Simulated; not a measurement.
# Tc of BaSi2 (P-3m1) from its phonons

Wanted: λ, ω_log and Tc of BaSi2 (P-3m1). The cell shown first is the database's, unrelaxed.

Calculated with an electronic-structure code; DFT PBEsol, scalar-relativistic, plane waves, PAW, in the first sound run; inputs show where later runs differ.

Experimental background.

“Enhancing the superconducting transition temperature of BaSi2 by structural tuning” (2010, arxiv:1011.1351) quotes from earlier work for BaSi2 (earlier literature sample of the trigonal phase): superconducting transition temperature (Tc from earlier experiment) 6.8 K.

### Step 1. Set-up

The structure is trigonal, space group P-3m1 (No. 164). Conventional cell: a = 4.047 Å, b = 4.047 Å, c = 5.330 Å, α = 90.00°, β = 90.00°, γ = 120.00°. Ba has 12 Si at 3.28 to 3.82 Å nearest. Nearest to Si lie 3 Si at 2.45 Å and 6 Ba at 3.28 to 3.82 Å. Farther neighbours are not listed.

Structure file:

```cif
data_structure
_symmetry_space_group_name_H-M 'P 1'
_symmetry_Int_Tables_number 1
_cell_length_a 4.0470
_cell_length_b 4.0470
_cell_length_c 5.3300
_cell_angle_alpha 90.000
_cell_angle_beta 90.000
_cell_angle_gamma 120.000
_cell_volume 75.60
loop_
_atom_site_label
_atom_site_type_symbol
_atom_site_fract_x
_atom_site_fract_y
_atom_site_fract_z
_atom_site_occupancy
Ba1 Ba 0.00000 0.00000 0.00000 1
Si2 Si 0.33333 0.66667 0.43200 1
Si3 Si 0.66667 0.33333 0.56800 1
```

### Step 2. Resistivity: the database cell, unrelaxed

The run that gives the couplings also evaluates McMillan's and Allen and Dynes's formulas and, where asked, the Eliashberg equations, over a range of μ*.

Contents of input.yaml:

```yaml
crystal:
  lattice:
    - [4.047, 0.0, 0.0]
    - [-2.0235, 3.5048048091, 0.0]
    - [0.0, 0.0, 5.33]
  atoms:
    - { symbol: Ba, position: [0.0, 0.0, 0.0] }
    - { symbol: Si, position: [0.3333333333, 0.6666666667, 0.432] }
    - { symbol: Si, position: [0.6666666667, 0.3333333333, 0.568] }
kpoints:
  mp_grid: { grid: [6, 6, 4] }
hamiltonian:
  xc: pbesol
scf:
  occupations: { method: methfessel_paxton, width: 0.2 }
output:
  eigenvalues: true
phonons:
  method: dfpt
  qmesh: [3, 3, 2]
  temperatures: { t_max: 1000, t_step: 50 }
  qpath:
    path:
      - [[0.0, 0.0, 0.0], [0.5, 0.0, 0.0], [0.33333333, 0.33333333, 0.0], [0.0, 0.0, 0.0], [0.0, 0.0, 0.5], [0.5, 0.0, 0.5], [0.33333333, 0.33333333, 0.5], [0.0, 0.0, 0.5]]
      - [[0.5, 0.0, 0.5], [0.5, 0.0, 0.0]]
      - [[0.33333333, 0.33333333, 0.5], [0.33333333, 0.33333333, 0.0]]
    npoints: 10
  electrical_resistivity:
    mesh: [12, 12, 8]
    temperatures: [20.0, 50.0, 80.0, 100.0, 150.0, 200.0, 273.0, 300.0, 400.0, 500.0, 600.0, 800.0]
  superconductivity: { mesh: [12, 12, 8], eliashberg_equations: false }
```

Command:

```bash
dft run input.yaml --threads 8 --pin off --max-ram 16384MiB --backend cpu --events-out ev --progress --plain --runs-dir out
```

Numbers of over 12 decimals in the logs are rounded to 6 here.

Output:

```text
Warning: phonons: the dynamical matrix that this run interpolates holds no multipole term above the dipole-dipole one, and a site of this crystal is no centre of inversion, so its interpolated transverse optical and acoustic branches and sound speeds can stay off near Gamma, and the density of states and the thermodynamics with them. What a run solves at a wave vector of phonons.qpoints, Gamma apart, where the deck admits one, is free of this, and under fd what a larger phonons.supercell samples
Engine: dft, aarch64-unknown-linux-gnu
Pseudopotentials: kind: paw
Pseudopotential: Ba, paw, valence charge 10, recommended cutoff 420 eV (normal), Ba.paw
Pseudopotential: Si, paw, valence charge 4, recommended cutoff 420 eV (normal), Si.paw
Functional definition: PBEsol
  exchange = pbesol_x
  correlation = pbesol_c
Crystal: 3 atoms, lattice volume = 75.600 Å³
Basis set: ecut = 420 eV, 1457 PW (Γ), exchange–correlation on 60×60×72 points (8 copies of the dense FFT grid, shifted against one another)
Bands: 13, of which v1, the nominal top of the filled ones, is band 9 counted from 1 (8 counted from 0)
Symmetry: 12 space group operations
k-points: 24 of 144
Non-local potential: Ba, projectors of the file, l = 0: 3, l = 1: 2, l = 2: 2, l = 3: 2
Non-local potential: Si, projectors of the file, l = 0: 2, l = 1: 2, l = 2: 2
PAW form: soft (Blöchl's): semilocal exchange-correlation on the pseudo side does not see the compensation charge
PAW frozen core: Ba, regenerated for the run's functional, and the local potential with it (the file was generated under x = pbe(κ = 0.804, μ = 0.219515), c = pbe(β = 0.066725))
PAW frozen core: Si, regenerated for the run's functional, and the local potential with it (the file was generated under x = pbe(κ = 0.804, μ = 0.219515), c = pbe(β = 0.066725))
PAW one-centre angular grid: Ba, 194 points (default); XC on 64 Gauss nodes
PAW one-centre angular grid: Si, 110 points (default); XC on 64 Gauss nodes
Initial density: superposition of atomic densities (neutral atoms: chi_scale 0, normalization atom), corrected by the library's trained network
Initial wavefunctions: pseudopotential atomic-orbital guess
Functional: x = pbesol(κ = 0.804, μ = 0.123457), c = pbesol(β = 0.046)
SCF iter   1: F=—  HF=-7106.899585 eV  |F-HF|=—  |Δ(HF+E_count)|=         —  Δρ=3.76e-3  dr2=2.35e-2  ethr=1.77e-3  ⟨swp⟩=6.0  Hψ=2036  notcnv=0
preconditioner: auto → Kerker (q_TF=auto, 2.148 Å⁻¹)  [metal: Δε(μ)=0.047 eV  Ē_g=9.843 eV  σ=0.200 eV  W_gap=0.20  n_scr=20 (ndim 8)  ℏωp=17.1 eV  f_vac=0.000  D(μ)=1.36/eV (n_scr^D=8)]
SCF iter   2: F=—  HF=-7106.895392 eV  |F-HF|=—  |Δ(HF+E_count)|=   4.19e-3  S|Δr|=    0.00e0  Δρ=2.32e-3  dr2=9.22e-3  ethr=1.31e-4  ⟨swp⟩=1.0  Hψ=504  notcnv=0
SCF iter   3: F=—  HF=-7106.893162 eV  |F-HF|=—  |Δ(HF+E_count)|=   2.23e-3  S|Δr|=    0.00e0  Δρ=2.74e-4  dr2=4.05e-5  ethr=5.12e-5  ⟨swp⟩=2.0  Hψ=403  notcnv=0
SCF iter   4: F=—  HF=-7106.893181 eV  |F-HF|=—  |Δ(HF+E_count)|=   1.84e-5  S|Δr|=    0.00e0  Δρ=1.10e-4  dr2=9.04e-6  ethr=2.25e-7  ⟨swp⟩=2.4  Hψ=485  notcnv=0
SCF iter   5: F=—  HF=-7106.893186 eV  |F-HF|=—  |Δ(HF+E_count)|=   5.13e-6  S|Δr|=    0.00e0  Δρ=1.68e-5  dr2=2.39e-7  ethr=5.02e-8  ⟨swp⟩=2.0  Hψ=392  notcnv=0
SCF iter   6: F=—  HF=-7106.893186 eV  |F-HF|=—  |Δ(HF+E_count)|=   2.80e-7  S|Δr|=    0.00e0  Δρ=2.45e-6  dr2=3.79e-9  ethr=1.33e-9  ⟨swp⟩=2.3  Hψ=413  notcnv=0
SCF iter   7: F=—  HF=-7106.893186 eV  |F-HF|=—  |Δ(HF+E_count)|=   3.01e-9  S|Δr|=    0.00e0  Δρ=4.02e-7  dr2=1.68e-10  ethr=2.10e-11  ⟨swp⟩=2.8  Hψ=526  notcnv=0
SCF iter   8: F=-7106.893186 eV  HF=-7106.893186 eV  |F-HF|=9.09e-13  |Δ(HF+E_count)|=  2.73e-11  S|Δr|=    0.00e0  Δρ=7.76e-8  dr2=7.02e-12  ethr=1.00e-12  ⟨swp⟩=6.4  Hψ=1698  notcnv=0
SCF 1 converged in 8 iterations: F = -7106.893186 eV  dr2 = 7.02e-12
  greatest PAW one-centre occupation: 0.955 electrons in one spin orbital (limit 2), on the Ba atom at site 0 (counted from 0), in its partial waves of l = 0
Initial density: read from a saved state, or passed on in memory by an earlier SCF of this step, an earlier step, the calling program or the single point that the run made first
iter 1 solved again at ethr=1.40e-7 eV; its pass at ethr=3.10e-3 eV (dr2=2.52e-5 eV) is discarded
SCF iter   1: F=—  HF=-7106.893184 eV  |F-HF|=—  |Δ(HF+E_count)|=         —  Δρ=1.94e-7  dr2=2.53e-11  ethr=1.40e-7  ⟨swp⟩=3.1  Hψ=3072  notcnv=0
eigensolver tolerance schedule: the retry pair's looser diagonalisation over-reported the residual by 994677.42 of it (diagonalisation noise at an unbounded share of the residual, at the tolerance the schedule requests for it); recorded, not acted on — ethr = c·dr2/N_el stays at c = 1.0e-1
preconditioner: auto → Kerker (q_TF=auto, 2.148 Å⁻¹)  [metal: Δε(μ)=0.022 eV  Ē_g=9.840 eV  σ=0.200 eV  W_gap=0.09  n_scr=20 (ndim 8)  ℏωp=17.1 eV  f_vac=0.000  D(μ)=1.35/eV (n_scr^D=8)]
SCF iter   2: F=—  HF=-7106.893186 eV  |F-HF|=—  |Δ(HF+E_count)|=   2.03e-6  S|Δr|=    0.00e0  Δρ=1.06e-7  dr2=1.22e-11  ethr=1.00e-12  ⟨swp⟩=3.1  Hψ=756  notcnv=0
SCF iter   3: F=-7106.893186 eV  HF=-7106.893186 eV  |F-HF|=5.46e-12  |Δ(HF+E_count)|=  5.46e-12  S|Δr|=    0.00e0  Δρ=8.05e-8  dr2=7.72e-12  ethr=1.00e-12  ⟨swp⟩=2.9  Hψ=875  notcnv=0
SCF 2 converged in 3 iterations: F = -7106.893186 eV  dr2 = 7.72e-12
phonons: the bands overlap, so this run is a metal and interpolates without the dipole-dipole term. If the crystal is really an insulator or semiconductor, its LO-TO splitting is missing
NSCF: frozen V_eff on 24 k-points
NSCF: frozen V_eff on 47 k-points
DFPT response loops at q = (0, 0, 0) (fractional): preconditioner auto → Kerker (q_TF=auto, 2.148 Å⁻¹) (partly filled bands, converged f_vac=0.000); β = 1.00, the filter's whole step (`scf.mixing.beta` (0.50) is not read by the response loops under this deck's `scf.mixing.preconditioner`; to damp them name `kerker` or `kerker_dos`, under which they read `scf.mixing.beta`, and type it under 1.00, their step now; both keys bind the ground state too); Broyden in place of MSR1
NSCF: frozen V_eff on 94 k-points
DFPT response loops at q = (0, 0, -0.5) (fractional): mixed as the last ones told, above
NSCF: frozen V_eff on 168 k-points
DFPT response loops at q = (0, 0.333333, 0) (fractional): mixed as the last ones told, above
NSCF: frozen V_eff on 168 k-points
DFPT response loops at q = (0, 0.333333, -0.5) (fractional): mixed as the last ones told, above
NSCF: frozen V_eff on 156 k-points
DFPT response loops at q = (0.333333, 0.333333, 0) (fractional): mixed as the last ones told, above
NSCF: frozen V_eff on 156 k-points
[...]
20.00     5.2421e-2              no     4.7074e-2     4.7074e-2     6.3113e-2       1.0838e-1         5.6065e-2
     50.00      1.2426e0              no      1.0549e0      1.0549e0      1.6180e0        1.5745e0          1.1762e0
     80.00      3.7704e0              no      3.1962e0      3.1962e0      4.9189e0        4.2896e0          3.5872e0
    100.00      5.9065e0              no      5.0021e0      5.0021e0      7.7153e0        6.4674e0          5.6556e0
    150.00      1.1812e1              no      1.0011e1      1.0011e1      1.5413e1        1.2336e1          1.1423e1
    200.00      1.7816e1              no      1.5127e1      1.5127e1      2.3194e1        1.8272e1          1.7306e1
    273.00      2.6328e1              no      2.2383e1      2.2383e1      3.4218e1        2.6752e1          2.5644e1
    300.00      2.9401e1              no      2.4999e1      2.4999e1      3.8207e1        2.9830e1          2.8654e1
    400.00      4.0511e1              no      3.4423e1      3.4423e1      5.2686e1        4.1010e1          3.9531e1
    500.00      5.1304e1              no      4.3525e1      4.3525e1      6.6861e1        5.1918e1          5.0099e1
    600.00      6.1853e1              no      5.2369e1      5.2369e1      8.0822e1        6.2621e1          6.0434e1
    800.00      8.2499e1              no      6.9510e1      6.9510e1      1.0848e2        8.3665e1          8.0675e1
  mean free path at 20 K (of a tensor a third of its trace): 6979 nm by what each carries, 5116 by the Fermi surface alone
  mean free path at 50 K (of a tensor a third of its trace): 264 nm by what each carries, 220 by the Fermi surface alone
  mean free path at 80 K (of a tensor a third of its trace): 83.0 nm by what each carries, 72.5 by the Fermi surface alone
  mean free path at 100 K (of a tensor a third of its trace): 52.3 nm by what each carries, 46.3 by the Fermi surface alone
  Hall coefficient in a weak field at 100 K (a third of the trace): (none: it, or that of a finer mesh, parts from a neighbouring mesh's by over half of the finer one's) (as a tensor it moves by 51.8 % between the two finest meshes); by each state's relaxation time: -2.633e-10 m³/C; by a constant relaxation time: -4.294e-10 m³/C
  mean free path at 150 K (of a tensor a third of its trace): 25.7 nm by what each carries, 23.1 by the Fermi surface alone
  Hall coefficient in a weak field at 150 K (a third of the trace): -3.213e-10 m³/C (as a tensor it moves by 27.1 % between the two finest meshes); by each state's relaxation time: -3.473e-10 m³/C; by a constant relaxation time: -4.304e-10 m³/C
  mean free path at 200 K (of a tensor a third of its trace): 16.8 nm by what each carries, 15.3 by the Fermi surface alone
  Hall coefficient in a weak field at 200 K (a third of the trace): -3.439e-10 m³/C (as a tensor it moves by 21.8 % between the two finest meshes); by each state's relaxation time: -3.669e-10 m³/C; by a constant relaxation time: -4.317e-10 m³/C
  mean free path at 273 K (of a tensor a third of its trace): 11.3 nm by what each carries, 10.4 by the Fermi surface alone
  Hall coefficient in a weak field at 273 K (a third of the trace): -3.561e-10 m³/C (as a tensor it moves by 19.0 % between the two finest meshes); by each state's relaxation time: -3.757e-10 m³/C; by a constant relaxation time: -4.337e-10 m³/C
  mean free path at 300 K (of a tensor a third of its trace): 10.1 nm by what each carries, 9.29 by the Fermi surface alone
  Hall coefficient in a weak field at 300 K (a third of the trace): -3.593e-10 m³/C (as a tensor it moves by 19.3 % between the two finest meshes); by each state's relaxation time: -3.779e-10 m³/C; by a constant relaxation time: -4.345e-10 m³/C
  mean free path at 400 K (of a tensor a third of its trace): 7.33 nm by what each carries, 6.74 by the Fermi surface alone
  Hall coefficient in a weak field at 400 K (a third of the trace): -3.703e-10 m³/C (as a tensor it moves by 17.9 % between the two finest meshes); by each state's relaxation time: -3.859e-10 m³/C; by a constant relaxation time: -4.377e-10 m³/C
  mean free path at 500 K (of a tensor a third of its trace): 5.80 nm by what each carries, 5.33 by the Fermi surface alone
  Hall coefficient in a weak field at 500 K (a third of the trace): -3.813e-10 m³/C (as a tensor it moves by 17.4 % between the two finest meshes); by each state's relaxation time: -3.946e-10 m³/C; by a constant relaxation time: -4.408e-10 m³/C
  mean free path at 600 K (of a tensor a third of its trace): 4.82 nm by what each carries, 4.42 by the Fermi surface alone
  Hall coefficient in a weak field at 600 K (a third of the trace): -3.917e-10 m³/C (as a tensor it moves by 19.1 % between the two finest meshes); by each state's relaxation time: -4.031e-10 m³/C; by a constant relaxation time: -4.435e-10 m³/C
  mean free path at 800 K (of a tensor a third of its trace): 3.62 nm by what each carries, 3.32 by the Fermi surface alone
  Hall coefficient in a weak field at 800 K (a third of the trace): -4.105e-10 m³/C (as a tensor it moves by 20.4 % between the two finest meshes); by each state's relaxation time: -4.183e-10 m³/C; by a constant relaxation time: -4.468e-10 m³/C
  the resistivity times a path that all electrons share, by the Fermi surface of the deck's mesh alone (a third of the trace): 2.650e-15 Ω·m²
  not converged in the mesh (λ; λ_tr; the resistivity at 20 K by 23.65 %; the resistivity at 50 K by 12.07 %; the resistivity at 80 K by 14.34 %; the resistivity at 100 K by 14.77 %; the resistivity at 150 K by 13.77 %; the resistivity at 200 K by 12.03 %; the resistivity at 273 K by 10.12 %; the resistivity at 300 K by 8.69 %; the resistivity at 400 K by 9.86 %; the resistivity at 500 K by 10.87 %; the resistivity a [...]
  vibrations of 18 cells: unjudged by the run; compare a larger repeat
  the changes of the potential over all sites missed a rigid shift's by 0.00 % (the site terms' by 0.00 %)
  at the force constants' own smearing the fine mesh and the k-points of their solves give squared frequencies that differ by 15.2 % of the larger at the most, at (0, 0, 0)
--- Superconductivity: potentials and phonons of a 3×3×2 supercell ---
  pairing by harmonic phonons, in the closed forms alone; spin fluctuations are left out, and so is spin–orbit coupling
           mesh         λ    ħω_log (meV)  μ* declared at (meV)
        12×12×8    0.3217          20.169               25.996
          6×6×4    0.2404          20.295               26.080
  λ by the species' shares of the modes' patterns: Ba 0.0921, Si 0.2296
  transition temperature on the deck's mesh (K), isotropic and anisotropic, restricted to the Fermi surface (FSR) and over the full bandwidth (FBW), and the last with the density of states resolved in a narrower window:
        μ*   McMillan   Allen–Dynes      iso. FSR      iso. FBW    aniso. FSR    aniso. FBW  narrow window
      0.08      0.442         0.448             -             -             -             -              -
      0.10      0.214         0.217             -             -             -             -              -
      0.12      0.086         0.086             -             -             -             -              -
      0.13      0.049         0.049             -             -             -             -              -
      0.14      0.026         0.026             -             -             -             -              -
      0.16      0.005         0.005             -             -             -             -              -
      0.20      0.000         0.000             -             -             -             -              -
  not judged without the Eliashberg equations: between neighbouring meshes, the two finest first, λ moves by 25.27 %
  vibrations of 18 cells: unjudged by the run; compare a larger repeat
  the changes of the potential over all sites missed a rigid shift's by 0.00 % (the site terms' by 0.00 %)
  at the force constants' own smearing the fine mesh and the k-points of their solves give squared frequencies that differ by 15.2 % of the larger at the most, at (0, 0, 0)
[key lines of the parts left out:]
SCF converged after 8 iterations
Free energy (F): -7106.893186 eV
Fermi energy:    8.632194 eV
```

It took 6.6 min on 8 threads of Arm Neoverse V1, shared host; peak memory 5.7 GiB; 52 min of CPU time.

Reading the cycles: dr2 is the Hartree energy of the density residual (eV), the measure of convergence; HF is the Harris–Foulkes estimate of the energy, which meets the free energy F at convergence.

Numbers from this step:

- volume per atom: 25.20 Å³
- metallic on mesh: yes
- gap on the k-mesh: 0 eV
- zero point energy: 0.1065 eV/cell
- share of imaginary modes in the plain interpolation between solved wavevectors: 0
- highest frequency, solved or plainly interpolated: 390 cm⁻¹
- Debye temperature (second moment): 406 K
- resistivity at 300 K: 29.4 μΩ cm, mean of the axes
- coupling constant λ: 0.3217
- density of states at the Fermi level: 0.4438 states/eV a spin and cell
- log mean phonon energy ħω_log: 20.17 meV
- transport coupling constant λ_tr: 0.3178, 0.3178, 0.3519 (xx, yy, zz)
- Drude plasma energy: 3.736, 3.736, 3.172 eV (xx, yy, zz)
- resistivity times mean free path: 25.49, 25.49, 28.52 × 10⁻¹⁶ Ω m² (xx, yy, zz)
- second-moment phonon energy ħω₂: 26.00 meV

An empty cell: under 1 mK by a formula, or no transition down to the floor of the Eliashberg search. Transition temperatures:

```
  μ*  McMillan Tc (K)  Allen–Dynes Tc (K)
0.08            0.442               0.448
 0.1            0.214               0.217
0.12           0.0855              0.0864
0.13           0.0489              0.0494
0.14           0.0256              0.0258
0.16           0.0049             0.00495
 0.2                -                   -
```

(Continued in part 2 of 3.)

[Logs are printed without paths, hosts, clocks, repeated set-up lines and the standing remarks that a program may print on its own settings, such as how far it seeks lower states.]

[Hosts, paths, dates, database ids (printed as entryN), source tags and the programs' standing remarks are cut or masked in the printed files.]
